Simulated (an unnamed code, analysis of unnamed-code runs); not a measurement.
**Migration in RbIO3 (R3m): V_O hop (3.2 Å), charge 0**

How high is the barrier when O changes place in RbIO3 (R3m)? The case: V_O hop (3.2 Å), charge 0, in a cell of 40 host atoms with 1 O taken out.

Main program and level: unnamed code; plane-wave PAW DFT, PBEsol; nudged elastic band between two relaxed defect structures.

This is a report of a sequence of runs, with most program output left out.

**1. Starting point**

The cell holds 39 atoms: 8 Rb, 8 I and 23 O. Cell: a = 8.964 Å, b = 8.964 Å, c = 8.964 Å, α = 89.5°, β = 89.5°, γ = 89.5°. It derives from RbIO3 (space group R3m). Nearest the centre at fractional (0.519, 0.410, 0.658): O38 at 1.60 Å, I36 at 1.63 Å, O20 at 2.53 Å, Rb26 at 2.68 Å, Rb6 at 2.86 Å, O39 at 2.95 Å, I31 at 3.19 Å, O33 at 3.36 Å.

The cell's shortest repeat is 9.0 Å.

**2. Relaxation of the start point, charge 0**

A barrier is counted from a minimum, so both ends are relaxed first. Small random displacements break the symmetry of the ideal sites, so that the defect can distort if it gains by it.

q0.start/input.yaml

```yaml
crystal:
  lattice:
    - [6.3097454, 3.64293324, 5.22176751]
    - [-6.3097454, 3.64293324, 5.22176751]
    - [0.0, -7.28586638, 5.22176758]
  atoms:
    - { symbol: Rb, position: [0.2571769, 0.2571769, 0.2571769] }
    - { symbol: I, position: [0.00137521, 0.00137521, 0.00137521] }
    - { symbol: O, position: [0.01960958, 0.29807874, 0.01960958] }
    - { symbol: O, position: [0.01960958, 0.01960958, 0.29807874] }
    - { symbol: O, position: [0.29807874, 0.01960958, 0.01960958] }
    - { symbol: Rb, position: [0.2571769, 0.2571769, 0.7571769] }
    - { symbol: I, position: [0.00137521, 0.00137521, 0.50137521] }
    - { symbol: O, position: [0.01960958, 0.29807874, 0.51960958] }
[... 27 atom lines left out ...]
    - { symbol: I, position: [0.50137521, 0.50137521, 0.50137521] }
    - { symbol: O, position: [0.51960958, 0.79807874, 0.51960958] }
    - { symbol: O, position: [0.51960958, 0.51960958, 0.79807874] }
    - { symbol: O, position: [0.79807874, 0.51960958, 0.51960958] }
basis:
  ecutwfc: 420
  xc_grid: 2
hamiltonian:
  xc: pbesol
kpoints:
  mp_grid: { grid: [1, 1, 1], shift: [0.25, 0.25, 0.25] }
scf:
  occupations: { method: fixed }
  max_iter: 80
output:
  forces: true
relax:
  f_tol: 0.02
  max_steps: 70
  random_displacement: { amplitude: 0.03, seed: 4737 }
```

Launch:

```
$ dft run input.yaml --threads 4 --pin off --max-ram 7536MiB --backend cpu --events-out ev --progress --plain --runs-dir out
```

It took 49 s on 4 threads of Arm Neoverse V2, shared host; peak memory 1 GiB.

The steps of the relaxation:

| step | energy less that of the first step (eV) | largest force component (eV/Å) |
| --- | --- | --- |
| 1 | 0.0000 | 1.9014 |
| 2 | -0.3471 | 0.6817 |
| 3 | -0.4690 | 0.2916 |
| 4 | -0.4713 | 0.1271 |
| 5 | -0.4739 | 0.2342 |
| 6 | -0.4922 | 0.0517 |
| 7 | -0.4947 | 0.0846 |
| 8 | -0.4968 | 0.0141 |
| 9 | -0.4968 | 0.0141 |

The atoms that moved most (Å, from the sites as typed, ahead of the random displacement, the mean shift of all atoms taken out):

| atom | dx | dy | dz | length |
| --- | --- | --- | --- | --- |
| O10 | -0.187 | 0.106 | 0.182 | 0.282 |
| O24 | -0.186 | 0.108 | 0.181 | 0.281 |
| O37 | -0.184 | 0.106 | 0.035 | 0.215 |
| I27 | -0.126 | 0.072 | 0.114 | 0.184 |
| Rb26 | 0.089 | -0.051 | 0.110 | 0.150 |
| O33 | 0.083 | 0.013 | -0.116 | 0.143 |
| O20 | 0.029 | -0.079 | -0.114 | 0.142 |
| I36 | 0.085 | -0.049 | -0.095 | 0.136 |

The relaxed structure:

```xyz
39
Lattice="6.3097 3.6429 5.2218 -6.3097 3.6429 5.2218 0.0000 -7.2859 5.2218" Properties=species:S:1:pos:R:3 pbc="T T T"
Rb   -0.0570    0.0326    3.9998
I     0.0493   -0.0291    0.0191
O    -1.8090    1.0437    1.7039
O    -0.0400   -2.0119    1.7901
O     1.7217    1.0412    1.7897
Rb   -0.0782   -3.7369    6.6622
I    -0.0046   -3.6375    2.6396
O    -1.7521   -2.7160    4.3576
O     0.0576   -5.7106    4.3502
O     1.5680   -2.5218    4.5541
Rb   -3.0711    1.7728    6.6450
I    -3.1778    1.8341    2.6457
O    -4.8398    2.7940    4.4222
O    -3.0964   -0.2522    4.3117
O    -1.3288    2.8080    4.3103
Rb   -3.0769   -1.7531    9.2193
I    -3.1141   -1.8458    5.2254
O    -4.9037   -0.7510    6.9628
O    -3.1923   -3.8307    7.0088
O    -1.3709   -0.8850    6.8691
Rb    3.1973    1.9354    6.6625
I     3.1477    1.8223    2.6393
O     1.4771    2.8757    4.3578
O     2.9671   -0.0983    4.5534
O     4.9740    2.8036    4.3505
Rb    3.2420   -1.8721    9.3601
I     3.0269   -1.7483    5.3570
O     3.1558   -3.8409    6.9966
O     4.9040   -0.8123    6.9961
Rb   -0.0207    3.5399    9.2196
I     0.0420    3.6197    5.2250
O    -1.8021    4.6218    6.9619
O     0.0806    1.6277    6.8675
O     1.7206    4.6784    7.0096
Rb   -0.0329    0.0190   11.7580
I     0.0827   -0.0484    7.7594
O    -1.9426    1.1208    9.6288
O     0.0345   -2.0449    9.5779
O     1.7879    0.9937    9.5776
```

Neighbours of O38 at the end:

| atom | distance (Å) |
| --- | --- |
| I31 | 1.839 |
| I36 | 2.701 |
| O23 | 2.771 |
| O15 | 2.789 |
| Rb35 | 3.003 |
| Rb16 | 3.146 |
| O34 | 3.194 |
| Rb26 | 3.220 |
| O32 | 3.248 |
| O20 | 3.265 |

This step gave:

| Property | Result |
| --- | --- |
| free energy | -98073.0304 eV |
| largest move from the ideal geometry of this structure, a common shift of the far atoms taken out | 0.2669 Å |

The relaxation gained 0.497 eV and ended with a largest force component of 0.014 eV/Å.

**3. Relaxation of the end point, charge 0**

The end point is relaxed in the same cell and settings, so that the two energies compare.

q0.end/input.yaml

```yaml
crystal:
  lattice:
    - [6.3097454, 3.64293324, 5.22176751]
    - [-6.3097454, 3.64293324, 5.22176751]
    - [0.0, -7.28586638, 5.22176758]
  atoms:
    - { symbol: Rb, position: [0.2571769, 0.2571769, 0.2571769] }
    - { symbol: I, position: [0.00137521, 0.00137521, 0.00137521] }
[... 3 atom lines left out ...]
    - { symbol: Rb, position: [0.2571769, 0.2571769, 0.7571769] }
[... 13 atom lines left out ...]
    - { symbol: O, position: [0.29807874, 0.51960958, 0.51960958] }
[... 2 atom lines left out ...]
    - { symbol: O, position: [0.51960958, 0.29807874, 0.01960958] }
[... 2 atom lines left out ...]
    - { symbol: Rb, position: [0.7571769, 0.2571769, 0.7571769] }
[... 1 atom line left out ...]
    - { symbol: O, position: [0.51960958, 0.01960958, 0.79807874] }
[... 2 atom lines left out ...]
    - { symbol: I, position: [0.50137521, 0.50137521, 0.00137521] }
[... 1 atom line left out ...]
    - { symbol: O, position: [0.51960958, 0.51960958, 0.29807874] }
[... 1 atom line left out ...]
    - { symbol: Rb, position: [0.7571769, 0.7571769, 0.7571769] }
    - { symbol: I, position: [0.50137521, 0.50137521, 0.50137521] }
    - { symbol: O, position: [0.51960958, 0.79807874, 0.51960958] }
    - { symbol: O, position: [0.518266, 0.300971, 0.518266] }
    - { symbol: O, position: [0.79807874, 0.51960958, 0.51960958] }
basis:
  ecutwfc: 420
  xc_grid: 2
hamiltonian:
  xc: pbesol
kpoints:
  mp_grid: { grid: [1, 1, 1], shift: [0.25, 0.25, 0.25] }
scf:
  occupations: { method: fixed }
  max_iter: 80
output:
  forces: true
relax:
  f_tol: 0.02
  max_steps: 70
  random_displacement: { amplitude: 0.03, seed: 4737 }
```

The job ended after 47 s (4 threads; peak memory 1 GiB).

Step by step:

| step | energy less that of the first step (eV) | largest force component (eV/Å) |
| --- | --- | --- |
| 1 | 0.0000 | 1.9213 |
| 2 | -0.4535 | 0.9474 |
| 3 | -0.5900 | 0.3079 |
| 4 | -0.6094 | 0.1524 |
| 5 | -0.6133 | 0.0687 |
| 6 | -0.6155 | 0.0431 |
| 7 | -0.6175 | 0.0332 |
| 8 | -0.6193 | 0.0230 |
| 9 | -0.6195 | 0.0133 |

The atoms that moved most (Å, from the sites as typed, ahead of the random displacement, the mean shift of all atoms taken out):

| atom | dx | dy | dz | length |
| --- | --- | --- | --- | --- |
| O38 | 0.027 | -0.236 | 0.186 | 0.302 |
| O20 | -0.002 | -0.222 | 0.190 | 0.292 |
| O33 | -0.002 | -0.218 | 0.026 | 0.219 |
| I36 | 0.000 | -0.145 | 0.115 | 0.185 |
| O15 | -0.053 | 0.073 | -0.120 | 0.150 |
| O23 | 0.052 | 0.073 | -0.120 | 0.150 |
| Rb35 | 0.000 | 0.097 | 0.110 | 0.147 |
| I31 | -0.001 | 0.100 | -0.094 | 0.137 |

Neighbours of O38 at the end:

| atom | distance (Å) |
| --- | --- |
| I36 | 1.836 |
| I27 | 2.719 |
| O20 | 2.798 |
| O33 | 2.804 |
| Rb26 | 2.932 |
| Rb6 | 3.074 |
| O39 | 3.200 |
| O10 | 3.241 |

Read from the output:

- free energy: -98073.0304 eV
- largest move from the ideal geometry of this structure, a common shift of the far atoms taken out: 0.3320 Å

The relaxation gained 0.619 eV and ended with a largest force component of 0.013 eV/Å. The end lies within 1 meV of the start.

**4. Nudged elastic band, charge 0**

3 movable images are laid between the ends on a pair-potential path, which keeps atoms from colliding in the first guess. Each image feels the true force across the path and a spring force along it. The highest image is set to climb to the top of the path.

This step: plane-wave PAW DFT, PBEsol; nudged elastic band between two relaxed defect structures.

q0.neb/input.yaml

```yaml
crystal:
  lattice:
    - [6.3097454, 3.64293324, 5.22176751]
    - [-6.3097454, 3.64293324, 5.22176751]
    - [0.0, -7.28586638, 5.22176758]
  atoms:
    - { symbol: Rb, position: [0.25230078, 0.26133757, 0.25234827] }
    - { symbol: I, position: [0.00379894, -0.00402045, 0.00388822] }
    - { symbol: O, position: [0.01316953, 0.29986906, 0.01327189] }
    - { symbol: O, position: [0.01904867, 0.02539295, 0.29836394] }
    - { symbol: O, position: [0.29831404, 0.02544812, 0.0189727] }
    - { symbol: Rb, position: [0.24811979, 0.26051826, 0.76721699] }
    - { symbol: I, position: [0.0017169, 0.00244135, 0.50133326] }
    - { symbol: O, position: [0.01506207, 0.29274867, 0.52668826] }
    - { symbol: O, position: [0.02098959, 0.0118681, 0.80022566] }
    - { symbol: O, position: [0.29958748, 0.05108773, 0.52146564] }
    - { symbol: Rb, position: [0.26193328, 0.74865141, 0.26197609] }
    - { symbol: I, position: [0.00098114, 0.50461479, 0.00106583] }
    - { symbol: O, position: [0.02660328, 0.7936404, 0.02663848] }
    - { symbol: O, position: [0.01833453, 0.50906972, 0.29831317] }
    - { symbol: O, position: [0.29832122, 0.5089087, 0.0182175] }
    - { symbol: Rb, position: [0.26448924, 0.75213454, 0.74893217] }
    - { symbol: I, position: [0.00234656, 0.49588538, 0.50245566] }
    - { symbol: O, position: [0.02153426, 0.79869356, 0.51319438] }
    - { symbol: O, position: [0.01919251, 0.52512231, 0.79792203] }
    - { symbol: O, position: [0.28936458, 0.50663563, 0.51946566] }
    - { symbol: Rb, position: [0.76721606, 0.26048998, 0.24821049] }
    - { symbol: I, position: [0.50128241, 0.00242225, 0.00173343] }
    - { symbol: O, position: [0.52679449, 0.2926943, 0.01505099] }
    - { symbol: O, position: [0.52128684, 0.05105216, 0.29966767] }
    - { symbol: O, position: [0.80014104, 0.01182875, 0.02118678] }
    - { symbol: Rb, position: [0.768756, 0.25495484, 0.7688068] }
    - { symbol: I, position: [0.50184397, 0.02211835, 0.50193528] }
    - { symbol: O, position: [0.52098117, 0.02082844, 0.798072] }
    - { symbol: O, position: [0.79804608, 0.02083004, 0.52092324] }
    - { symbol: Rb, position: [0.74885507, 0.75213101, 0.2646283] }
    - { symbol: I, position: [0.50246524, 0.49581652, 0.00233063] }
    - { symbol: O, position: [0.51306121, 0.79867092, 0.02152026] }
    - { symbol: O, position: [0.51924831, 0.50647031, 0.28945519] }
    - { symbol: O, position: [0.79784598, 0.52515219, 0.01938394] }
    - { symbol: Rb, position: [0.74883964, 0.75405257, 0.74884427] }
    - { symbol: I, position: [0.49966121, 0.48655723, 0.49975814] }
    - { symbol: O, position: [0.51200077, 0.81987729, 0.51210322] }
    - { symbol: O, position: [0.52058539, 0.51512347, 0.79852111] }
    - { symbol: O, position: [0.79852798, 0.51518047, 0.52046339] }
basis:
  ecutwfc: 420
  xc_grid: 2
hamiltonian:
  xc: pbesol
kpoints:
  mp_grid: { grid: [1, 1, 1], shift: [0.25, 0.25, 0.25] }
scf:
  occupations: { method: fixed }
  max_iter: 80
output:
  forces: true
neb:
  images: 3
  f_tol: 0.05
  climbing: true
  initial_path: idpp
  max_iterations: 45
  order_check: false
  final_atoms:
    - { symbol: Rb, position: [0.26118241, 0.26087483, 0.25212188] }
    - { symbol: I, position: [1.017e-05, -0.00039459, 0.00834284] }
[... 3 atom lines left out ...]
    - { symbol: Rb, position: [0.2513695, 0.25095452, 0.76517924] }
[... 13 atom lines left out ...]
    - { symbol: O, position: [0.29881854, 0.5201275, 0.55601108] }
[... 2 atom lines left out ...]
    - { symbol: O, position: [0.51827751, 0.28808402, 0.00922643] }
[... 2 atom lines left out ...]
    - { symbol: Rb, position: [0.76608016, 0.24632192, 0.76414724] }
    - { symbol: I, position: [0.50024324, 0.00039573, 0.50610142] }
    - { symbol: O, position: [0.52650118, 0.01269594, 0.79647411] }
[... 2 atom lines left out ...]
    - { symbol: I, position: [0.49880554, 0.49843026, -0.00982273] }
[... 1 atom line left out ...]
    - { symbol: O, position: [0.51008186, 0.5098638, 0.32358428] }
[... 1 atom line left out ...]
    - { symbol: Rb, position: [0.76751682, 0.76712655, 0.75920611] }
    - { symbol: I, position: [0.50095031, 0.50049697, 0.52591812] }
[... 1 atom line left out ...]
    - { symbol: O, position: [0.52043756, 0.2983287, 0.55565669] }
    - { symbol: O, position: [0.79712472, 0.51971683, 0.52371699] }
```

Wall time 11 min (4 threads); peak memory 2.6 GiB; 32 min of CPU time.

The path, image by image:

| image | path (Å) | energy (eV) | O38: x, y, z (Å) |
| --- | --- | --- | --- |
| 0 | 0.000 | 0.0000 | 0.034, -2.045, 9.578 |
| 1 | 1.724 | 0.3685 | -0.183, -2.005, 9.801 |
| 2 | 3.447 | 0.7515 | -0.017, -1.712, 9.380 |
| 3 | 6.040 | 0.4721 | 0.671, -1.536, 8.009 |
| 4 | 8.635 | -0.0001 | 1.401, -1.066, 7.177 |

This step gave:

| Item | Value |
| --- | --- |
| free energy | -98072.2789 eV |
| barrier forward | 0.7515 eV |
| barrier backward | 0.7515 eV |
| end less start | -5.85e-5 eV |
| hop length | 2.931 Å |

Track of the atom that was set to move:

| image | x (Å) | y (Å) | z (Å) | nearest neighbour | distance (Å) |
| --- | --- | --- | --- | --- | --- |
| 0 | 0.034 | -2.045 | 9.578 | I | 1.839 |
| 1 | -0.183 | -2.005 | 9.801 | I | 1.815 |
| 2 | -0.017 | -1.712 | 9.38 | I | 2.177 |
| 3 | 0.671 | -1.536 | 8.009 | I | 1.803 |
| 4 | 1.401 | -1.066 | 7.177 | I | 1.836 |

The band met its tolerance of 0.05 eV/Å after 27 iterations, with image 2 on top (the start counts as 0). O38, which moves farthest between the ends, has 1 I at 1.84 Å nearest at the start and 2 I at 2.18 to 2.20 Å at the top. In at least one step between neighbouring images a covalent bond changes partner or an atom goes far. The images sample such a step coarsely, so the top may lie higher.

**5. Single point at the start point, PBEsol, denser k-mesh**

Three single points on a mesh of more k-points (start, top, end) test the sampling. The start is shown; top and end are run alike.

This step: plane-wave PAW DFT, PBEsol; single point of a defect supercell on a structure of the PBEsol path.

q0.start.mesh/input.yaml

```yaml
crystal:
  lattice:
    - [6.3097454, 3.64293324, 5.22176751]
    - [-6.3097454, 3.64293324, 5.22176751]
    - [0.0, -7.28586638, 5.22176758]
  atoms:
    - { symbol: Rb, position: [0.25230078, 0.26133757, 0.25234827] }
    - { symbol: I, position: [0.00379894, -0.00402045, 0.00388822] }
[... 3 atom lines left out ...]
    - { symbol: Rb, position: [0.24811979, 0.26051826, 0.76721699] }
[... 13 atom lines left out ...]
    - { symbol: O, position: [0.28936458, 0.50663563, 0.51946566] }
[... 2 atom lines left out ...]
    - { symbol: O, position: [0.52679449, 0.2926943, 0.01505099] }
[... 2 atom lines left out ...]
    - { symbol: Rb, position: [0.768756, 0.25495484, 0.7688068] }
    - { symbol: I, position: [0.50184397, 0.02211835, 0.50193528] }
    - { symbol: O, position: [0.52098117, 0.02082844, 0.798072] }
[... 2 atom lines left out ...]
    - { symbol: I, position: [0.50246524, 0.49581652, 0.00233063] }
[... 1 atom line left out ...]
    - { symbol: O, position: [0.51924831, 0.50647031, 0.28945519] }
[... 1 atom line left out ...]
    - { symbol: Rb, position: [0.74883964, 0.75405257, 0.74884427] }
    - { symbol: I, position: [0.49966121, 0.48655723, 0.49975814] }
[... 1 atom line left out ...]
    - { symbol: O, position: [0.52058539, 0.51512347, 0.79852111] }
    - { symbol: O, position: [0.79852798, 0.51518047, 0.52046339] }
basis:
  ecutwfc: 420
  xc_grid: 2
hamiltonian:
  xc: pbesol
kpoints:
  mp_grid: { grid: [2, 2, 2], shift: [0.5, 0.5, 0.5] }
scf:
  occupations: { method: fixed }
  max_iter: 80
output:
  forces: true
  eigenvalues: true
checkpoint:
  write: "../q0.start.mesh.run"
  compress: false
  write_wavefunctions: false
  write_every: 100000
```

Wall time 26 s (4 threads); peak memory 2.7 GiB.

Read from the output:

```yaml
free_energy: -98073.0430 eV
```

**6. Barrier from single points, PBEsol, denser k-mesh**

Analysis of the runs above: barrier from PBEsol single points on the PBEsol path.

It gives:

- barrier forward: 0.7568 eV
- barrier backward: 0.7570 eV
- end less start: -1.56e-4 eV

This gives 0.757 eV against the band's 0.751 eV (backward 0.757 against 0.752 eV). This mesh holds only the band's own point and its sign variants, so it tests the average over those and no finer sampling.

**7. Summary of results**

| Item | Value |
| --- | --- |
| barrier forward | 0.75 eV (in doubt, see below) |
| barrier backward | 0.75 eV |
| end less start | 0.00 eV |
| hop length | 2.93 Å |
| band iterations, as the log counts them | 27 |
| barrier from single points, PBEsol, denser k-mesh | 0.76 eV (in doubt, see below) |

In words: The top of the band lies 0.75 eV above the start and 0.75 eV above the end. In at least one step between neighbouring images a covalent bond changes partner or an atom goes far. The images sample such a step coarsely, so the top may lie higher. The order of the top as a saddle was not checked for all atoms, so a bent path could be lower. Keep in mind: one k-point off the zone centre stands for the whole zone; periodic copies of the defect are only 9.0 Å apart; spin–orbit coupling, which can matter with heavy atoms, is left out.

[Logs are printed without paths, hosts, clocks, repeated set-up lines and the standing remarks that a program may print on its own settings, such as how far it seeks lower states.]

[Hosts, paths, dates, database ids (printed as entryN), source tags and the programs' standing remarks are cut or masked in the printed files.]
